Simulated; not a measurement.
```json
{"subject": "LuN (Fm-3m): relaxing the cell for a phonon run", "lattice_ang": [[0.0, 2.3509, 2.3509], [2.3509, 0.0, 2.3509], [2.3509, 2.3509, 0.0]], "atoms": [["Lu", 0.0, 0.0, 0.0], ["N", 0.5, 0.5, 0.5]], "method": "DFT PBEsol, scalar-relativistic, plane waves, PAW; PAW set soft_1", "program": "unnamed code", "settings_of_one_run": "cutoff 420 eV, 16×16×16 k-mesh, Methfessel-Paxton occupations, smearing width 0.2 eV, PAW set soft 1", "cost": "3 runs, 13 s in all on 4 threads of Arm Neoverse V2, shared host (the runs of this entry)", "notes": "Spin-orbit coupling is left out, which can matter for the heavy elements here. The PAW files were made for PBE and serve the other functionals too.", "results": {"space_group_after_relaxation_within_0p01_a": "Fm-3m", "lattice_constant_a": "4.702 Å", "lattice_constant_b": "4.702 Å", "lattice_constant_c": "4.702 Å", "volume_per_atom": "13.0 Å³"}}
```

[Logs are printed without paths, hosts, clocks, repeated set-up lines and the standing remarks that a program may print on its own settings, such as how far it seeks lower states.]

[Hosts, paths, dates, database ids (printed as entryN), source tags and the programs' standing remarks are cut or masked in the printed files.]
